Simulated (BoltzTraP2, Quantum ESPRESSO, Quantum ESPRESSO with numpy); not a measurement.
```
! title: What limits the mobility in GaN
! method: DFT PBEsol, scalar-relativistic, plane waves, PseudoDojo norm-conserving pseudopotentials
! program: Quantum ESPRESSO 7.5 and Quantum ESPRESSO with numpy post-processing
! settings of one run: cutoff 84 Ry, 10×10×10 k-mesh, fixed occupations, acoustic sum rule “simple”, q direction (1, 0, 0)
! notes: The continuum model cannot tell whether a carrier traps itself on a few atoms, as holes do in many halides and oxides. These are closed-form models on parabolic, isotropic bands, good for trends. They leave out intervalley, optical deformation and piezoelectric scattering, so where polar coupling is weak the mobilities can be several times too high, for holes up to ten times. Semilocal functionals usually give gaps that are too small, and light masses that are too light along with them. Spin–orbit coupling is left out, which can shift and split bands of the heavier elements.
! electron polaron: α = 0.347, binding 30.6 meV, Hellwarth mobility (polar modes) 1230 cm²/Vs at 300 K
! hole polaron: α = 1.04, binding 92.6 meV, Hellwarth mobility (polar modes) 60.2 cm²/Vs at 300 K
! electron hydrogenic level: 18.1 meV, effective-mass donor or acceptor, conductivity mass and static constant
! electron bohr radius: 37 Å
! hole hydrogenic level: 106 meV, effective-mass donor or acceptor, conductivity mass and static constant
! hole bohr radius: 6.31 Å
! Fröhlich estimate of the gap shift: -121.4 meV, zero-point, weak-coupling estimate
! Wannier exciton binding: 48, 15.4 meV, with eps_inf and with eps_static
CELL_PARAMETERS angstrom
0.00000 2.25350 2.25350
2.25350 0.00000 2.25350
2.25350 2.25350 0.00000
ATOMIC_POSITIONS crystal
Ga 0.00000 0.00000 0.00000
N 0.25000 0.25000 0.25000
```

Measured cost of this study's runs, whether or not they are used above (GaN, 2 atoms), on shared hosts:

| program | run | level | k-mesh | cutoff | dense mesh | hardware | runs | wall time |
| --- | --- | --- | --- | --- | --- | --- | --- | --- |
| Quantum ESPRESSO's pw.x | SCF | PBEsol | 8×8×8 to 10×10×10 | 45 Ry to 84 Ry | – | 8 MPI ranks of AMD EPYC 7R43 (Zen 3) | 5 | 4.3 to 9 s each |
| Quantum ESPRESSO's pw.x | states at fixed density | PBEsol | 22×22×22 to 24×24×24 | 45 Ry to 84 Ry | 22×22×22 to 24×24×24 | 8 MPI ranks of AMD EPYC 7R43 (Zen 3) | 4 | 9.5 to 24 s each |
| Quantum ESPRESSO's pw.x | bands at fixed density | PBEsol | – | 45 Ry to 84 Ry | – | 8 MPI ranks of AMD EPYC 7R43 (Zen 3) | 4 | 4.5 to 9.1 s each |
| BoltzTraP2 | BoltzTraP2 interpolation and integration | PBEsol | – | – | 24×24×24 | 8 threads of AMD EPYC 7R43 (Zen 3) | 1 | 9.3 s |
| Quantum ESPRESSO's ph.x | phonons by linear response | PBEsol | 10×10×10 | 84 Ry | – | 8 MPI ranks of AMD EPYC 7R43 (Zen 3) | 1 | 63 s |
| Quantum ESPRESSO's dynmat.x | zone-centre modes, IR and Raman | PBEsol | 10×10×10 | 84 Ry | – | 1 thread of AMD EPYC 7R43 (Zen 3) | 2 | 0.83 to 0.85 s each |
| Quantum ESPRESSO's pw.x | SCF | LDA | 10×10×10 | 84 Ry | – | 8 MPI ranks of AMD EPYC 7R43 (Zen 3) | 1 | 6.8 s |
| Quantum ESPRESSO's pw.x | states at fixed density | LDA | 22×22×22 | 84 Ry | 22×22×22 | 8 MPI ranks of AMD EPYC 7R43 (Zen 3) | 1 | 18 s |
| Quantum ESPRESSO's pw.x | bands at fixed density | LDA | – | 84 Ry | – | 8 MPI ranks of AMD EPYC 7R43 (Zen 3) | 1 | 10 s |
| Quantum ESPRESSO's pw.x | SCF | PBE | 10×10×10 | 60 Ry to 84 Ry | – | 8 MPI ranks of AMD EPYC 7R43 (Zen 3) | 2 | 8.5 to 14 s each |
| Quantum ESPRESSO's pw.x | states at fixed density | PBE | 22×22×22 | 60 Ry to 84 Ry | 22×22×22 | 8 MPI ranks of AMD EPYC 7R43 (Zen 3) | 2 | 22 to 49 s each |
| Quantum ESPRESSO's pw.x | bands at fixed density | PBE | – | 84 Ry | – | 8 MPI ranks of AMD EPYC 7R43 (Zen 3) | 1 | 8.8 s |
| Quantum ESPRESSO's pw.x | SCF | PBEsol, spin-orbit | 10×10×10 | 84 Ry | – | 8 MPI ranks of AMD EPYC 7R43 (Zen 3) | 1 | 21 s |
| Quantum ESPRESSO's pw.x | states at fixed density | PBEsol, spin-orbit | 18×18×18 | 84 Ry | 18×18×18 | 8 MPI ranks of AMD EPYC 7R43 (Zen 3) | 1 | 41 s |
| Quantum ESPRESSO's pw.x | bands at fixed density | PBEsol, spin-orbit | – | 84 Ry | – | 8 MPI ranks of AMD EPYC 7R43 (Zen 3) | 1 | 27 s |
| Quantum ESPRESSO's pw.x | cell relaxation | PBEsol | 10×10×10 | 84 Ry | – | 8 MPI ranks of AMD EPYC 7R43 (Zen 3) | 1 | 17 s |
| Quantum ESPRESSO's pw.x | SCF (altered settings) | PBEsol | 10×10×10 | 21 Ry | – | 8 MPI ranks of AMD EPYC 7R43 (Zen 3) | 1 | 3.5 s |
| Quantum ESPRESSO's pw.x | states at fixed density (altered settings) | PBEsol | 22×22×22 | 21 Ry | 22×22×22 | 8 MPI ranks of AMD EPYC 7R43 (Zen 3) | 1 | 4.8 s |

Each time is that of one step. Some steps read the files of earlier runs, which need not all be listed here.

[Launcher and loader lines and one remark on files are left out of these logs.]

[Logs are printed without paths, hosts, clocks, repeated set-up lines and the standing remarks that a program may print on its own settings, such as how far it seeks lower states.]

[Hosts, paths, dates, database ids (printed as entryN), source tags and the programs' standing remarks are cut or masked in the printed files.]
